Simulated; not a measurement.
# Angle-resolved view of bilayer Nb2CS2, part 3 of 3

Wanted: the bands by layer, the work function or ionisation potential, and valence spectra of bilayer Nb2CS2.

DFT, PBEsol, plane-wave PAW, default files, scalar-relativistic (the session's first sound run).

So far, work function, upper face (eV): step 2 (relaxation, PBEsol) 5.83; step 3 (bands by layer, PBEsol) 5.65; step 4 (with spin–orbit coupling, PBEsol spin-orbit) 5.65.

## Step 5: Before relaxation

This step: DFT, PBEsol, plane-wave PAW, default files, scalar-relativistic.

The unrelaxed cell shows how much of the result comes from relaxation.

input.yaml

```yaml
crystal:
  lattice:
    - [3.269, 0.0, 0.0]
    - [-1.6345, 2.831037045, 0.0]
    - [0.0, 0.0, 29.239302]
  atoms:
    - { symbol: S, position: [0.666666667, 0.333333333, 0.743495929] }
    - { symbol: Nb, position: [0.333333333, 0.666666667, 0.687372017] }
    - { symbol: C, position: [0.0, 0.0, 0.64615602] }
    - { symbol: Nb, position: [0.666666667, 0.333333333, 0.604940022] }
    - { symbol: S, position: [0.333333333, 0.666666667, 0.548816111] }
    - { symbol: S, position: [0.666666667, 0.333333333, 0.451183889] }
    - { symbol: Nb, position: [0.333333333, 0.666666667, 0.395059978] }
    - { symbol: C, position: [0.0, 0.0, 0.35384398] }
    - { symbol: Nb, position: [0.666666667, 0.333333333, 0.312627983] }
    - { symbol: S, position: [0.333333333, 0.666666667, 0.256504071] }
kpoints:
  mp_grid: { grid: [12, 12, 1] }
scf:
  occupations: { method: fermi_dirac, width: 0.02 }
  n_extra_bands: 10
hamiltonian:
  xc: pbesol
  pseudopotentials: { kind: paw }
output:
  forces: true
  write_potential: true
  volumetric_format: []
  efg: { contact_densities: true }
  dos:
    projected: true
    de: 0.05
    e_range: [-30, 12]
    method: { smearing: { sigma: 0.12, scheme: gaussian } }
  eigenstates:
    kpoints:
      - [0.33333333, 0.33333333, 0.0]
      - [0.31666667, 0.31666667, 0.0]
      - [0.3, 0.3, 0.0]
      - [0.28333333, 0.28333333, 0.0]
      - [0.26666667, 0.26666667, 0.0]
      - [0.25, 0.25, 0.0]
      # [... 40 more points ...]
      - [0.36666667, 0.26666667, 0.0]
      - [0.35, 0.3, 0.0]
    e_range: [-8.0, 6.0]
    unfold:
      supercell_matrix: [[1, 0, 0], [0, 1, 0], [0, 0, 1]]
      layers:
        axis: 3
        edges: [0.119702, 0.333236, 0.423267, 0.576733, 0.666763, 0.880297]
```

The run is started by

```
> dft run input.yaml --threads 2 --pin off --max-ram 6144MiB --backend cpu --events-out ev --progress --plain --runs-dir out
```

It took 24 s on 2 threads of Arm Neoverse V2, shared host; peak memory 0.77 GiB; 47 s of CPU time.

This step gave:

```yaml
free_energy: -22024.4311 eV
energy_at_zero_smearing: -22024.4277 eV
smearing_term_ts: 0.006683 eV
fermi_energy: 4.930 eV
dos_at_the_fermi_level: 3.567 states/eV/cell
work_function_upper_face: 5.582 eV
work_function_lower_face: 5.582 eV
```

A(k,E), total over k along the path and E. Zero: Fermi level.

Ten even steps from '0' (0.1 eV⁻¹) to '9' (7.5 eV⁻¹), each cell a mean:
```
135444556532323443344444467521
231111233467777544467544434652
820000013322222234652111000148
565210001343235654200000000024
014654223457985210000000000120
000134665445654200000000001300
000001112337884431000001133000
000000013585358776533444320000
000001256764345667765332210000
000136766656875766689999852100
223555566333233344323334576432
877666544442113433331111136778
999753244321212344234333334799
666655753112222235645777788766
346777544445654445798888889953
876567532344344323566422222368
865555564210001234312344444458
134321123200000133332100111331
000000001232223310002311123200
000000000012221000000133321000
000000000000000000000000000000
000000000000000000000000000000
```
Columns: k along the path (Å⁻¹) from 0 to 3.03; rows upwards: E (eV) from -7.7 to 2.01.

Peaks of A(k,E) at the labelled points: for each region the eleven nearest the zero at most, each over 6 % of that point's highest, and the highest may be left out; weight and spread sum the levels within three half widths or 0.3 eV, so near peaks share levels. Peaks of the spectral function, the first 40 of 70 rows:

```
point  weight on  E (eV)  A (1/eV)  weight near the peak  rms spread of levels (eV)
    K      total   -5.26     9.749                     7                      0.193
    K      total   -4.82     7.499                     6                      0.211
    K      total   -3.76      9.16                     6                      0.167
    K      total    -3.4     7.962                     8                       0.23
    K      total   -2.98     5.967                     6                      0.196
    K      total    0.88     10.89                     6                      0.106
    K        top   -5.24      1.26                 1.392                      0.204
    K        top   -4.82     2.133                 1.251                       0.18
    K        top   -3.28     2.863                 1.933                      0.153
    K        top    0.88     2.114                 1.163                      0.104
    K     middle   -5.02     2.093                 1.851                      0.219
    K     middle   -4.72     1.832                 1.376                       0.15
    K     middle   -3.82     2.965                 1.375                      0.052
    K     middle   -2.96     2.755                 1.259                      0.028
    K     middle    0.86     1.028                 0.622                      0.123
    Γ      total   -6.58     2.794                     2                      0.126
    Γ      total   -6.38     2.811                     2                      0.126
    Γ      total   -4.56     8.851                     5                      0.162
    Γ      total   -4.18     3.397                     5                      0.162
    Γ      total   -3.36     2.568                     1                          0
    Γ      total   -2.06     9.331                     5                      0.108
    Γ      total   -1.38     3.277                     1                          0
    Γ      total   -0.76     9.504                     5                      0.157
    Γ      total   -0.04     10.84                     6                       0.13
    Γ      total    1.36     8.858                     4                      0.001
    Γ      total     2.1     4.671                     2                      0.005
    Γ        top   -6.58      0.53                 0.398                      0.126
    Γ        top   -6.38     0.581                 0.398                      0.126
    Γ        top   -4.56     1.284                 0.756                      0.175
    Γ        top   -4.16     0.595                 0.756                      0.175
    Γ        top   -3.36     0.688                 0.283                          0
    Γ        top   -2.06     2.254                  1.23                       0.11
    Γ        top    -1.4     0.713                  0.22                          0
    Γ        top   -0.76      1.82                 0.972                      0.162
    Γ        top   -0.04     2.135                 1.191                      0.132
    Γ        top    1.36     1.928                 0.877                      0.001
    Γ        top     2.1     0.792                  0.33                      0.005
    Γ     middle    -6.6     0.383                  0.23                      0.119
    Γ     middle   -4.54     0.521                 0.591                      0.188
    Γ     middle   -4.14     0.944                 0.591                      0.188
```

The planar mean, electrostatic potential oscillates, so the rows of the table below give means over windows of 1 Å about each position, cut where the curve ends. Its maxima inside the range that stand out by 2 % of the span (Å: eV): 8.2: -5.29, 10.1: -9.01, 10.7: -8.93, 12.4: -5.46, 14.6: 4.64, 16.8: -5.46, 18.6: -8.93, 19.2: -9.01, 21.1: -5.29. Its minima: 7.6: -7.33, 9.2: -18.7, 10.4: -9.58, 11.5: -18.8, 13.0: -7.36, 16.2: -7.36, 17.7: -18.8, 18.9: -9.58, 20.0: -18.7, 21.6: -7.33.

From the Fermi level. The planar mean, electrostatic potential by z; means over each step:

z (Å), planar mean, electrostatic potential (eV) and a bar from the least value:
```
        0        5.6 ##############################
        1        5.6 ##############################
        2        5.6 ##############################
        3        5.6 ##############################
        4        5.6 ##############################
        5        5.6 ##############################
        6        5.0 #############################
        7       -2.5 ###################
        8       -6.6 #############
        9      -15.7 #
       10      -10.3 ########
       11      -12.7 #####
       12      -12.5 #####
       13       -6.6 #############
       14        0.7 #######################
       15        2.8 ##########################
       16       -6.2 ##############
       17       -9.5 #########
       18      -14.8 ##
       19       -9.4 #########
       20      -16.1 
       21       -7.6 ############
       22       -4.9 ################
       23        4.2 ############################
       24        5.5 ##############################
       25        5.6 ##############################
       26        5.6 ##############################
       27        5.6 ##############################
       28        5.6 ##############################
       29        5.6 ##############################
```

Levels are drawn here with a half width of 0.15 eV, so heights of A(k,E) don't compare between steps with other widths.

Side by side:

```
                               quantity  this run  base run  difference
         work function, upper face (eV)    5.5817     5.653     -0.0713
         work function, lower face (eV)    5.5817     5.653     -0.0713
DOS at the Fermi level (states/eV/cell)    3.5667    3.2108       0.356
```

The two runs differ clearly in the work function, upper face: 5.58 eV against 5.65 eV.

## Step 6: Spin texture

This step: DFT, PBEsol, plane-wave PAW, default files, with spin-orbit coupling.

Spinor states on a small grid round the zone centre. With an inversion centre and no moments every level is a pair of opposite spins, so no net spin is expected.

input.yaml

```yaml
crystal:
  lattice:
    - [3.269, 0.0, 0.0]
    - [-1.6345, 2.831037045, 0.0]
    - [0.0, 0.0, 29.239302]
  atoms:
    - { symbol: S, position: [0.6666666667, 0.3333333333, 0.7352270418] }
    - { symbol: Nb, position: [0.3333333333, 0.6666666667, 0.6798600392] }
    - { symbol: C, position: [0.0, 0.0, 0.6400770638] }
    - { symbol: Nb, position: [0.6666666667, 0.3333333333, 0.5998562337] }
    - { symbol: S, position: [0.3333333333, 0.6666666667, 0.5447795982] }
    - { symbol: S, position: [0.6666666667, 0.3333333333, 0.4552204018] }
    - { symbol: Nb, position: [0.3333333333, 0.6666666667, 0.4001437663] }
    - { symbol: C, position: [0.0, 0.0, 0.3599229362] }
    - { symbol: Nb, position: [0.6666666667, 0.3333333333, 0.3201399608] }
    - { symbol: S, position: [0.3333333333, 0.6666666667, 0.2647729582] }
kpoints:
  mp_grid: { grid: [12, 12, 1] }
  band_path:
    path:
      - [-0.1300694, -0.0476087, 0.0]
      - [-0.097552, -0.0638674, 0.0]
      - [-0.0650347, -0.080126, 0.0]
      - [-0.0325173, -0.0963847, 0.0]
      - [0.0, -0.1126434, 0.0]
      - [0.0325173, -0.1289021, 0.0]
      # [... 73 more points ...]
      - [0.097552, 0.0638674, 0.0]
      - [0.1300694, 0.0476087, 0.0]
    npoints: 1
scf:
  occupations: { method: fermi_dirac, width: 0.02 }
  n_extra_bands: 20
hamiltonian:
  xc: pbesol
  pseudopotentials: { kind: paw_fr }
output:
  forces: true
  write_potential: true
  volumetric_format: []
  fatbands: true
magnetization:
  noncollinear: true
  spin_orbit: true
```

Wall time 9.8 min (2 threads); peak memory 2.5 GiB; 20 min of CPU time.

Numbers from this step:

| Property | Result |
| --- | --- |
| free energy | -22028.3782 eV |
| energy at zero smearing | -22028.3754 eV |
| smearing term TS | 0.005592 eV |
| Fermi energy | 4.848 eV |
| work function, upper face | 5.652 eV |
| work function, lower face | 5.652 eV |

The spin that the program lists for each member of a degenerate pair is arbitrary, and the pair's sum vanishes, so no texture is drawn.

## Step 7: What came out

| Quantity | Value |
| --- | --- |
| work function | 5.65 eV |

In words: The Fermi level of bilayer Nb2CS2 lies 5.65 eV below the vacuum. At 21.2 eV the valence spectrum has its highest listed peaks within 10.8 eV at 1.1 eV (Nb 4d), 2.5 eV (Nb 4d) and 4.4 eV (Nb 4d). At 1486.7 eV the valence spectrum has its highest listed peaks within 13 eV at 2.4 eV (Nb 4d), 4.4 eV (Nb 4d), 11.0 eV (mixed, C 2s leading) and 12.4 eV (S 3s). The shell named is the one with most of the intensity, cross sections included, not always the one with most states there. In the main run, from 1486.7 eV towards hard X-rays the S 3s share grows by 32 points, as its cross section falls more slowly with photon energy than those of the shells it gains on. With spin-orbit coupling on, the work function stays within 0.02 eV. With the starting positions, the work function moves from 5.65 to 5.58 eV. The run has no spin polarisation and ends without a clear gap; magnetic or distorted states weren't searched for. The in-plane lattice is the parent's, not this functional's own. Small or evenly spaced maxima in the DOS and spectra can be ripples of the k-mesh.

[Logs are printed without paths, hosts, clocks, repeated set-up lines and the standing remarks that a program may print on its own settings, such as how far it seeks lower states.]

[Hosts, paths, dates, database ids (printed as entryN), source tags and the programs' standing remarks are cut or masked in the printed files.]

[Maps of the electrostatic potential energy from the program leave out the sawtooth potential of an applied field or a dipole correction, so their vacuum need not be flat; work functions include it.]
